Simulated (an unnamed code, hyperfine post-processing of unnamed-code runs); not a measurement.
# Fermi-contact shifts in KCrF3

How far does Cr shift the 19F and 39K resonances of KCrF3 at 330 K?

Main program and level: unnamed code; DFT, PBEsol+U, plane-wave PAW, default files (PAW set soft_2), collinear spin, scalar-relativistic.

In doubt: where a d or f shell is part filled, a hybrid can land on a higher state (unnamed code), so the values of those runs are not to be relied on.

## 1. The structure

It takes space group P4/mmm (No. 123, tetragonal). Conventional cell: a = 4.094 Å, b = 4.094 Å, c = 4.601 Å, α = 90.00°, β = 90.00°, γ = 90.00°. Nearest to Cr lie 6 F at 2.05 to 2.30 Å. Nearest to K lie 12 F at 2.89 to 3.08 Å. F has 2 Cr at 2.05 Å and 4 K at 3.08 Å nearest. Nearest to F lie 2 Cr at 2.05 Å and 4 K at 3.08 Å. Nearest to F lie 2 Cr at 2.30 Å and 4 K at 2.89 Å. Farther neighbours and most contacts between anions are not listed.

The cell is a computed entry of the Materials Project; it need not be the form that is stable at ambient conditions. The run's cell holds 10 atoms, a multiple of the primitive cell, so that one ion can be reversed against another. The atoms were relaxed beforehand at this level of theory at fixed cell, with all moments parallel.

## 2. The ferromagnetic state

With all Cr moments parallel, the spin density at each nucleus is that of the fully magnetised paramagnet. A Hubbard U holds the open shell closer to the ion than the plain functional does, which changes how much spin reaches the ligands.

The input, input.yaml:

```yaml
crystal:
  lattice:
    - [8.18722, 0.0, 0.0]
    - [0.0, 4.09361, 0.0]
    - [0.0, 0.0, 4.600637]
  atoms:
    - { symbol: Cr, position: [0.0, 0.0, 0.0], spin: 4.0 }
    - { symbol: Cr, position: [0.5, 0.0, 0.0], spin: 4.0 }
    - { symbol: K, position: [0.25, 0.5, 0.5] }
    - { symbol: K, position: [0.75, 0.5, 0.5] }
    - { symbol: F, position: [0.25, 0.0, 0.0] }
    - { symbol: F, position: [0.75, 0.0, 0.0] }
    - { symbol: F, position: [0.0, 0.5, 0.0] }
    - { symbol: F, position: [0.5, 0.5, 0.0] }
    - { symbol: F, position: [0.0, 0.0, 0.5] }
    - { symbol: F, position: [0.5, 0.0, 0.5] }
magnetization:
  spin_polarized: true
kpoints:
  mp_grid: { grid: [3, 6, 5] }
scf:
  lower_state_search: "off"
  occupations: { method: fermi_dirac, width: 0.02 }
hamiltonian:
  xc: pbesol
  hubbard: [{ species: Cr, l: d, u_eff: 3.7 }]
output:
  efg:
    contact_densities: true
    quadrupole_moments_barn: { Cr: -0.15, K: 0.0603 }
  forces: false
  write_density: true
  write_potential: true
  elf: true
  volumetric_format: npy
```

Launch:

```sh
$ dft run input.yaml --threads 4 --pin off --max-ram 8192MiB --backend cpu --events-out ev --progress --plain --runs-dir out
```

Numbers of over 12 decimals in the logs are rounded to 6 here.

The log of the run:

```text
[a pick of lines, long numbers rounded; other set-up, energy and force rows are left out]
Functional definition: PBEsol
Crystal: 10 atoms, lattice volume = 154.192 Å³
Basis set: ecut = 420 eV, 3021 PW (Γ)
Symmetry: 16 space group operations
Magnetic group: BNS 123.339 (UNI 999), of the structure as read, at distance tolerance 5.4e-5 Å
k-points: 24 of 90
Functional: x = pbesol(κ = 0.804, μ = 0.123457), c = pbesol(β = 0.046)
SCF iter   1: F=—  HF=-14550.487923 eV  |F-HF|=—  |Δ(HF+E_count)|=         —  Δρ=1.44e-1 (↑1.44e-1 ↓8.84e-2)  dr2=6.67e1  dr2_m=2.57e0  M=8.027 μB ∫|m|=9.112 μB  β_m=0.30  ethr=3.10e-3  ⟨swp⟩=7.6  Hψ=11319  notcnv=0  defer=7
preconditioner: auto → Kerker (q_TF=auto, 2.485 Å⁻¹)  [metal: Δε(μ)=0.034 eV  Ē_g=12.502 eV  σ=0.020 eV  W_gap=0.40  n_scr=38 (ndim 8)  ℏωp=24.7 eV  f_vac=0.013  D(μ)=3.87/eV (n_scr^D=24)]
SCF iter   2: F=—  HF=-14538.271401 eV  |F-HF|=—  |Δ(HF+E_count)|=    1.22e1  Δρ=4.02e-2 (↑4.02e-2 ↓2.19e-2)  dr2=5.74e0  dr2_m=4.55e-1  M=8.000 μB ∫|m|=8.617 μB  β_m=0.30  ethr=3.10e-3  ⟨swp⟩=3.8  Hψ=6322  notcnv=0  defer=263
SCF iter   3: F=—  HF=-14537.787110 eV  |F-HF|=—  |Δ(HF+E_count)|=   4.84e-1  Δρ=2.44e-2 (↑2.44e-2 ↓1.47e-2)  dr2=2.46e0  dr2_m=1.77e-1  M=8.000 μB ∫|m|=8.450 μB  β_m=0.57  ethr=3.10e-3  ⟨swp⟩=3.1  Hψ=4459  notcnv=0  defer=258
SCF iter   4: F=—  HF=-14538.084540 eV  |F-HF|=—  |Δ(HF+E_count)|=   2.97e-1  Δρ=1.36e-2 (↑1.36e-2 ↓7.31e-3)  dr2=7.44e-1  dr2_m=5.64e-2  M=8.000 μB ∫|m|=8.243 μB  β_m=0.73  ethr=2.79e-3  ⟨swp⟩=3.6  Hψ=5664  notcnv=0  defer=243
SCF iter   5: F=—  HF=-14538.160437 eV  |F-HF|=—  |Δ(HF+E_count)|=   7.59e-2  Δρ=6.17e-3 (↑6.17e-3 ↓3.86e-3)  dr2=2.26e-1  dr2_m=6.51e-3  M=8.000 μB ∫|m|=8.124 μB  β_m=0.75  ethr=8.45e-4  ⟨swp⟩=3.9  Hψ=5900  notcnv=0  defer=231
SCF iter   6: F=—  HF=-14538.120239 eV  |F-HF|=—  |Δ(HF+E_count)|=   4.02e-2  Δρ=2.19e-3 (↑2.19e-3 ↓2.05e-3)  dr2=8.48e-2  dr2_m=3.66e-4  M=8.000 μB ∫|m|=8.121 μB  β_m=0.88  ethr=2.57e-4  ⟨swp⟩=3.2  Hψ=3984  notcnv=0  defer=246
SCF iter   7: F=—  HF=-14538.086798 eV  |F-HF|=—  |Δ(HF+E_count)|=   3.34e-2  Δρ=1.97e-3 (↑1.97e-3 ↓1.06e-3)  dr2=1.40e-2  dr2_m=6.25e-4  M=8.000 μB ∫|m|=8.110 μB  β_m=0.94  ethr=9.63e-5  ⟨swp⟩=3.7  Hψ=4910  notcnv=0  defer=256
SCF iter   8: F=—  HF=-14538.086035 eV  |F-HF|=—  |Δ(HF+E_count)|=   7.63e-4  Δρ=9.63e-4 (↑9.63e-4 ↓7.99e-4)  dr2=3.14e-3  dr2_m=1.17e-4  M=8.000 μB ∫|m|=8.114 μB  β_m=0.88  ethr=1.59e-5  ⟨swp⟩=2.5  Hψ=4580  notcnv=0  defer=268
SCF iter   9: F=—  HF=-14538.086230 eV  |F-HF|=—  |Δ(HF+E_count)|=   1.95e-4  Δρ=3.06e-4 (↑2.95e-4 ↓3.06e-4)  dr2=6.10e-4  dr2_m=8.74e-6  M=8.000 μB ∫|m|=8.118 μB  β_m=0.94  ethr=3.57e-6  ⟨swp⟩=2.2  Hψ=4485  notcnv=0  defer=265
SCF iter  10: F=—  HF=-14538.086555 eV  |F-HF|=—  |Δ(HF+E_count)|=   3.24e-4  Δρ=2.01e-4 (↑2.01e-4 ↓1.02e-4)  dr2=1.40e-4  dr2_m=7.88e-6  M=8.000 μB ∫|m|=8.118 μB  β_m=0.89  ethr=6.94e-7  ⟨swp⟩=2.0  Hψ=4175  notcnv=0  defer=265
SCF iter  11: F=—  HF=-14538.086606 eV  |F-HF|=—  |Δ(HF+E_count)|=   5.10e-5  Δρ=1.15e-4 (↑1.15e-4 ↓5.61e-5)  dr2=4.48e-5  dr2_m=2.50e-6  M=8.000 μB ∫|m|=8.118 μB  β_m=0.85  ethr=1.59e-7  ⟨swp⟩=2.0  Hψ=4930  notcnv=0  defer=265
SCF iter  12: F=—  HF=-14538.086621 eV  |F-HF|=—  |Δ(HF+E_count)|=   1.48e-5  Δρ=3.29e-5 (↑3.29e-5 ↓2.18e-5)  dr2=7.29e-6  dr2_m=1.65e-7  M=8.000 μB ∫|m|=8.118 μB  β_m=0.92  ethr=5.09e-8  ⟨swp⟩=2.0  Hψ=4573  notcnv=0  defer=265
SCF iter  13: F=—  HF=-14538.086624 eV  |F-HF|=—  |Δ(HF+E_count)|=   3.01e-6  Δρ=1.64e-5 (↑1.42e-5 ↓1.64e-5)  dr2=1.47e-6  dr2_m=9.10e-9  M=8.000 μB ∫|m|=8.118 μB  β_m=0.90  ethr=8.28e-9  ⟨swp⟩=2.0  Hψ=3859  notcnv=0  defer=265
SCF iter  14: F=—  HF=-14538.086624 eV  |F-HF|=—  |Δ(HF+E_count)|=   4.04e-8  Δρ=6.24e-6 (↑6.24e-6 ↓4.63e-6)  dr2=2.70e-7  dr2_m=3.94e-9  M=8.000 μB ∫|m|=8.118 μB  β_m=0.95  ethr=1.67e-9  ⟨swp⟩=2.0  Hψ=3959  notcnv=0  defer=265
iter 15 met the thresholds in force, and the SCF goes on: an eigenvalue changes by 0.14 meV, over its tolerance of 0.06 meV (output.eigenvalues, Limitations)
SCF iter  15: F=-14538.086624 eV  HF=-14538.086624 eV  |F-HF|=2.01e-8  |Δ(HF+E_count)|=   1.53e-7  Δρ=1.39e-6 (↑1.33e-6 ↓1.39e-6)  dr2=2.17e-8  dr2_m=1.72e-10  M=8.000 μB ∫|m|=8.118 μB  β_m=0.97  ethr=1.14e-10  ⟨swp⟩=11.5  Hψ=10051  notcnv=0
iter 16 met the thresholds in force, and the SCF goes on: an eigenvalue changes by 0.06 meV, over its tolerance of 0.05 meV (output.eigenvalues, Limitations)
SCF iter  16: F=-14538.086624 eV  HF=-14538.086624 eV  |F-HF|=1.34e-9  |Δ(HF+E_count)|=   2.50e-8  Δρ=7.70e-7 (↑7.70e-7 ↓5.31e-7)  dr2=2.10e-9  dr2_m=9.16e-11  M=8.000 μB ∫|m|=8.118 μB  β_m=1.00  ethr=2.46e-11  ⟨swp⟩=1.0  Hψ=6854  notcnv=0
SCF iter  17: F=-14538.086624 eV  HF=-14538.086624 eV  |F-HF|=2.16e-9  |Δ(HF+E_count)|=   2.80e-9  Δρ=9.06e-7 (↑9.06e-7 ↓4.92e-7)  dr2=2.09e-9  dr2_m=1.09e-10  M=8.000 μB ∫|m|=8.118 μB  ethr=2.39e-12  ⟨swp⟩=1.1  Hψ=7687  notcnv=0
SCF 1 converged in 17 iterations: F = -14538.086624 eV  dr2 = 2.09e-9
SCF converged after 17 iterations
an eigenvalue changed by more than its tolerance at an iteration that met the thresholds in force, so the SCF went on 2 times, its first undamped step at iteration 16: the last check found none over its tolerance
Magnetization: 8.0000 μB (48.0000 up, 40.0000 down)
Absolute magnetization: 8.1279 μB (∫|ρ↑−ρ↓|, with the PAW one-centre terms)
Per-site moments (μB) at R_I (Å): [(3.169176, 0.844307), (3.169176, 0.844307), (0.0020642, 1.194030), (0.0020642, 1.194030), (0.00841002, 0.844307), (0.00841002, 0.844307), (0.00841011, 0.844307), (0.00841011, 0.844307), (0.043049, 0.948881), (0.043049, 0.948881)]
Free energy (F): -14538.086624 eV
Fermi energy:    6.791928 eV
--- PAW observables at the nuclei: V_zz in 10²¹ V/m², potentials from the cell's mean, atoms counted from 1 ---
  atom   1  Cr V_zz =   -10.877531   η = 0.0000   by run symmetry: allowed   C_q = +39.4526 MHz
            electrostatic potential = -2854.330437 V   contact ρ = 76123.334248 e/Å³   contact ρ_s (e/Å³): all electrons -3.609057, valence +3.542825
  atom   2  Cr V_zz =   -10.877531   η = 0.0000   by run symmetry: allowed   C_q = +39.4526 MHz
            electrostatic potential = -2854.330437 V   contact ρ = 76123.334248 e/Å³   contact ρ_s (e/Å³): all electrons -3.609057, valence +3.542825
  atom   3  K  V_zz =    +0.871212   η = 0.0000   by run symmetry: allowed   C_q = +1.2703 MHz
            electrostatic potential = -2064.755684 V   contact ρ = 34664.698962 e/Å³   contact ρ_s (e/Å³): all electrons +0.005936, valence +0.006946
  atom   4  K  V_zz =    +0.871212   η = 0.0000   by run symmetry: allowed   C_q = +1.2703 MHz
            electrostatic potential = -2064.755684 V   contact ρ = 34664.698962 e/Å³   contact ρ_s (e/Å³): all electrons +0.005936, valence +0.006946
  atom   5  F  V_zz =    +9.776101   η = 0.0445   by run symmetry: allowed
            electrostatic potential = -735.724624 V   contact ρ = 3108.663293 e/Å³   contact ρ_s (e/Å³): all electrons +0.037830, valence +0.050899
  atom   6  F  V_zz =    +9.776101   η = 0.0445   by run symmetry: allowed
            electrostatic potential = -735.724624 V   contact ρ = 3108.663293 e/Å³   contact ρ_s (e/Å³): all electrons +0.037830, valence +0.050899
  atom   7  F  V_zz =    +9.776091   η = 0.0445   by run symmetry: allowed
            electrostatic potential = -735.724655 V   contact ρ = 3108.663296 e/Å³   contact ρ_s (e/Å³): all electrons +0.037833, valence +0.050902
  atom   8  F  V_zz =    +9.776091   η = 0.0445   by run symmetry: allowed
            electrostatic potential = -735.724655 V   contact ρ = 3108.663296 e/Å³   contact ρ_s (e/Å³): all electrons +0.037833, valence +0.050902
  atom   9  F  V_zz =    +4.489507   η = 0.0000   by run symmetry: allowed
            electrostatic potential = -736.874310 V   contact ρ = 3109.715973 e/Å³   contact ρ_s (e/Å³): all electrons +0.886990, valence +0.997833
  atom  10  F  V_zz =    +4.489507   η = 0.0000   by run symmetry: allowed
            electrostatic potential = -736.874310 V   contact ρ = 3109.715973 e/Å³   contact ρ_s (e/Å³): all electrons +0.886990, valence +0.997833
--- Band table (eV; the first three rows and the last of 48) ---
  k-point 0 ↑: bands = ["-66.1937", "-66.1927", "-37.9102", "-37.9001", "-37.9001", "-37.8998", "-37.2713", "-37.2710", "-23.6408", "-23.6270", "-17.9306", "-17.7031", "-17.5626", "-17.4813", "-16.4009", "-16.3826", "-7.2419", "-7.2182", "-7.1899", "-7.1438", "-7.1438", "-7.1164", "-1.1540", "-0.2381", "-0.2381", "-0.0101", "0.2930", "0.3150", "0.3554", "0.5269", "0.7893", "1.2446", "1.3728", "1.3728", "1.8576", "1.8851", "2.0059", "2.1420", "2.2701", "2.2701", "2.8841", "3.4159", "3.4160", "3.4493", "3.9835", "4.3998", "4.4574", "4.5900", "7.2622", "7.9435", "8.0917", "11.1215", "11.4540", "11.8466", "12.1297", "12.9611", "13.4569", "14.1362"]
  k-point 1 ↑: bands = ["-66.1939", "-66.1927", "-37.9102", "-37.9001", "-37.9001", "-37.8998", "-37.2718", "-37.2715", "-23.6390", "-23.6297", "-17.9352", "-17.7017", "-17.5645", "-17.4813", "-16.3740", "-16.3576", "-7.2337", "-7.2244", "-7.1991", "-7.1412", "-7.1412", "-7.1113", "-1.1685", "-0.2328", "-0.2328", "0.0124", "0.1169", "0.2664", "0.2939", "0.5107", "0.8632", "1.2162", "1.3623", "1.3623", "1.4060", "1.4249", "1.9136", "2.0390", "2.0390", "2.0498", "2.8875", "3.6830", "3.6830", "3.6991", "3.9833", "4.5353", "4.9322", "5.1690", "7.2657", "8.0144", "8.5868", "11.4472", "11.5427", "12.0253", "12.1453", "13.1259", "13.2954", "14.0987"]
  k-point 2 ↑: bands = ["-66.1945", "-66.1929", "-37.9102", "-37.9001", "-37.9001", "-37.8998", "-37.2727", "-37.2724", "-23.6360", "-23.6342", "-17.9438", "-17.6998", "-17.5676", "-17.4811", "-16.3272", "-16.3136", "-7.2341", "-7.2202", "-7.2139", "-7.1369", "-7.1369", "-7.1029", "-1.1939", "-0.2233", "-0.2233", "-0.1597", "0.0544", "0.2601", "0.2899", "0.3776", "0.6864", "0.9341", "0.9992", "1.1709", "1.3477", "1.3477", "1.6311", "1.7696", "1.7696", "2.2472", "2.8929", "3.9832", "4.0085", "4.0085", "4.0122", "4.6658", "5.4926", "5.8528", "7.2713", "8.1772", "9.8888", "11.3949", "11.8108", "12.3355", "12.3386", "12.9199", "13.2332", "14.0367"]
  k-point 23 ↓: bands = ["-62.3835", "-62.3831", "-34.4236", "-34.4234", "-34.4190", "-34.4106", "-32.9758", "-32.9756", "-23.6137", "-23.6130", "-17.6021", "-17.5473", "-17.5275", "-17.5229", "-16.2369", "-16.2293", "-7.2576", "-7.2436", "-7.2348", "-7.2293", "-7.2269", "-7.1448", "-1.1277", "-0.8866", "-0.1799", "-0.0016", "0.2450", "0.5379", "0.6561", "0.7431", "0.8353", "0.9309", "1.4475", "1.4673", "1.4868", "1.7823", "2.1903", "2.3332", "2.3455", "2.3847", "10.6087", "10.6587", "10.7828", "10.8627", "11.0571", "11.1929", "11.2152", "11.3225", "11.9260", "11.9859", "12.3347", "12.3673", "12.5655", "12.5865", "12.7387", "13.1215", "13.4899", "13.9615"]
Occupation matrices written to <dir>
```

It took 18 s on 4 threads of Arm Neoverse V1, shared host; peak memory 0.82 GiB; 67 s of CPU time.

The cell holds 8.00 μB on 2 Cr, so S = 2.00. The contact field is B = (2μ₀/3) μB ρ_s, 7.769 T for 1 e/Å³, and A_iso = γB/(2πS) sums over all ions. The valence part leaves out the polarisation of the shells that the files keep in the core (H has none; for Li and Na most or all inner electrons count as valence):

| site | atom | atoms in cell | links to Cr | field (T) | valence part (T) | A_iso (MHz) |
| --- | --- | --- | --- | --- | --- | --- |
| F(1) | 5 | 4 | bonded to 2 Cr at 2.05 Å | 0.294 | 0.395 | 5.89 |
| F(2) | 9 | 2 | bonded to 2 Cr at 2.30 Å | 6.89 | 7.75 | 138 |
| K | 3 | 2 | 8 Cr through links of 90° (24) | 0.0461 | 0.0540 | 0.0459 |

Spin density in the ac plane at fractional y = 0.000, with atoms of Cr and F within 0.2 Å of it.

Values in e/Å³, 7 rows by 16 columns, each cell a mean:
```
2.3 0.4 0.0 0.0 0.0 0.0 0.1 1.5 2.3 0.4 0.0 0.0 0.0 0.0 0.1 1.5
0.2 0.1 0.0 0.0 0.0 0.0 0.0 0.1 0.2 0.1 0.0 0.0 0.0 0.0 0.0 0.1
0.0 0.0 0.0 0.0 0.0 0.0 0.0 0.0 0.0 0.0 0.0 0.0 0.0 0.0 0.0 0.0
0.1 0.0 0.0 0.0 0.0 0.0 0.0 0.0 0.1 0.0 0.0 0.0 0.0 0.0 0.0 0.0
0.0 0.0 0.0 0.0 0.0 0.0 0.0 0.0 0.0 0.0 0.0 0.0 0.0 0.0 0.0 0.0
0.5 0.1 0.0 0.0 0.0 0.0 0.1 0.3 0.5 0.1 0.0 0.0 0.0 0.0 0.1 0.3
3.4 0.5 0.0 0.0 0.0 0.0 0.1 2.2 3.4 0.4 0.0 0.0 0.0 0.0 0.1 2.1
```
Columns run along a (8.2 Å), rows up along c (4.6 Å). Atoms in or near the plane, at fractional coordinates: Cr at (0.00, 0.00), Cr at (0.50, 0.00), F at (0.25, 0.00), F at (0.75, 0.00), F at (0.00, 0.50), F at (0.50, 0.50).

## 3. One ion reversed at a time

Above the ordering point the moments are not free: their couplings set the Weiss constant, which scales every shift. Reversing one ion measures these couplings, and shows at once how much of each shift that ion sends.

Changes to input.yaml since step 2:

```diff
@@ -6,4 +6,4 @@
   atoms:
-    - { symbol: Cr, position: [0.0, 0.0, 0.0], spin: 4.0 }
-    - { symbol: Cr, position: [0.5, 0.0, 0.0], spin: 4.0 }
+    - { symbol: Cr, position: [0.0, 0.0, 0.0], spin: -3.2 }
+    - { symbol: Cr, position: [0.5, 0.0, 0.0], spin: 3.2 }
     - { symbol: K, position: [0.25, 0.5, 0.5] }
@@ -31,5 +31 @@
   forces: false
-  write_density: true
-  write_potential: true
-  elf: true
-  volumetric_format: npy
```

The log of the run:

```text
[a pick of lines, long numbers rounded; other set-up, energy and force rows are left out]
[...]
atom   1  Cr V_zz =   -10.993210   η = 0.1528   by run symmetry: allowed   C_q = +39.8722 MHz
[...]
atom   2  Cr V_zz =   -10.993210   η = 0.1528   by run symmetry: allowed   C_q = +39.8722 MHz
[...]
atom   3  K  V_zz =    +0.882046   η = 0.0142   by run symmetry: allowed   C_q = +1.2861 MHz
[...]
atom   4  K  V_zz =    +0.882046   η = 0.0142   by run symmetry: allowed   C_q = +1.2861 MHz
[...]
atom   5  F  V_zz =    +9.777693   η = 0.0468   by run symmetry: allowed
[...]
atom   6  F  V_zz =    +9.777693   η = 0.0468   by run symmetry: allowed
[...]
atom   7  F  V_zz =    +9.705703   η = 0.0439   by run symmetry: allowed
[...]
atom   8  F  V_zz =    +9.705703   η = 0.0439   by run symmetry: allowed
[...]
atom   9  F  V_zz =    +4.420185   η = 0.0028   by run symmetry: allowed
[...]
atom  10  F  V_zz =    +4.420185   η = 0.0028   by run symmetry: allowed
[...]
Occupation matrices written to <dir>
```

It took 8.2 s on 4 threads; peak memory 0.77 GiB; 30 s of CPU time.

The parallel state has -14538.0866 eV at zero smearing. Each flip reverses one ion with all its periodic images. It gives an energy and, by half the change of the contact field, the share of that set of ions in each shift at 330 K (ppm; atoms of one site can get unlike shares):

| atom reversed | energy (eV) | change (meV) | F(1) | F(2) | K |
| --- | --- | --- | --- | --- | --- |
| Cr1 | -14538.0882 | -1.6 | -316 / 598 / 1510 | -99 / 28200 | 94 |

In mean-field theory Θ = ΔE (S + 1) / (6 S k_B): Θ = -5 K. Couplings between an ion and its own images are missing, and in this cell images lie no farther than 1.2 times the shortest distance between magnetic ions, so couplings that may matter are lost and this Θ is not relied on. Θ = 0 is used for the shifts.

## 4. The ladder of functionals

Spin transfer to the ligands hangs on how far the functional delocalises the open shell, so other levels show how much the fields depend on it.

Contact fields (T) with all moments parallel; times on 4 threads of Arm Neoverse V1, shared host. PBE0 ran on a 2×4×4 mesh, against 3×6×5 for the first row.

| level | moment (μB) | time | F(1) | F(2) | K |
| --- | --- | --- | --- | --- | --- |
| PBEsol +U Cr 3.7 eV | 8.00 | 18 s | 0.294 | 6.89 | 0.0461 |
| PBEsol +U Cr 2.5 eV | 8.00 | 12 s | 0.598 | 7.36 | 0.0545 |
| PBEsol +U Cr 4.5 eV | 8.00 | 15 s | 0.157 | 6.58 | 0.0466 |
| PBE0 (in doubt) | 8.00 | 2.1 min | 0.755 | 7.50 | -0.110 |

## 5. Scaling to the paramagnet

The shift is δ = B · g μB (S + 1) / (3 k_B (T − Θ)) with g = 2; at 330 K and Θ = 0 K one tesla gives 4071 ppm. The anisotropy is a sum over point dipoles on the Cr ions, scaled alike; on atoms bound to Cr, spin in their own p shell adds an anisotropy that this leaves out.

| site | nucleus | δ_iso (ppm) | reduced anisotropy (ppm) | asymmetry |
| --- | --- | --- | --- | --- |
| F(1) | 19F | 1200 | 6680 | 0.05 |
| F(2) | 19F | 28100 | 4600 | 0.00 |
| K | 39K | 188 | 282 | 0.00 |

The reduced anisotropy is δ_zz − δ_iso, with zz the principal value farthest from δ_iso. The Weiss constant adds its own doubt: exchange couplings from semilocal functionals with a U can miss even their sign, and a Θ lower by 100 K would lower every shift by 23 %.

## 6. Summary of results

```yaml
spin_of_cr: 2.00
weiss_constant_mean_field_rough_not_used: -5 K
19f_contact_shift_at_330_k_theta_0_k: 1200, 28100 ppm
39k_contact_shift_at_330_k_theta_0_k: 188 ppm
```

In words: At 330 K the Cr moments shift 19F on F(1) by 1200 ppm, 19F on F(2) by 28100 ppm and 39K on K by 188 ppm, scaled with a pure Curie law. No measured Weiss constant is at hand, and the one from single flips is too rough to scale with, so the shifts are given for a pure Curie law; each 30 K of Θ would move them by about 9 %. Over the levels shown that keep the moment and carry no mark, the field at F(1) runs from 0.157 T (PBEsol +U Cr 4.5 eV) to 0.598 T (PBEsol +U Cr 2.5 eV). 2 further runs of this session (trial settings, or flips that did not finish) are not shown. All this holds only well above the ordering temperature and the strongest exchange, neither of which is computed. The orbital (chemical) shift and the pseudocontact shift from g anisotropy are not included. For anions bound to the magnetic ion the point-dipole anisotropy lacks the spin in their own p orbitals, and their lines are broad and relax fast. On F(1) total and valence fields differ by over a quarter of the total (by up to 0.35 times the total); that core part hangs on the functional and on the program's treatment of the cores, and where it exceeds the total neither size nor sign of the shift is settled. The dipole sum is for a spherical crystallite; bulk susceptibility, which broadens real lines, and quadrupolar couplings are left out.

[Logs are printed without paths, hosts, clocks, repeated set-up lines and the standing remarks that a program may print on its own settings, such as how far it seeks lower states.]

[Hosts, paths, dates, database ids (printed as entryN), source tags and the programs' standing remarks are cut or masked in the printed files.]
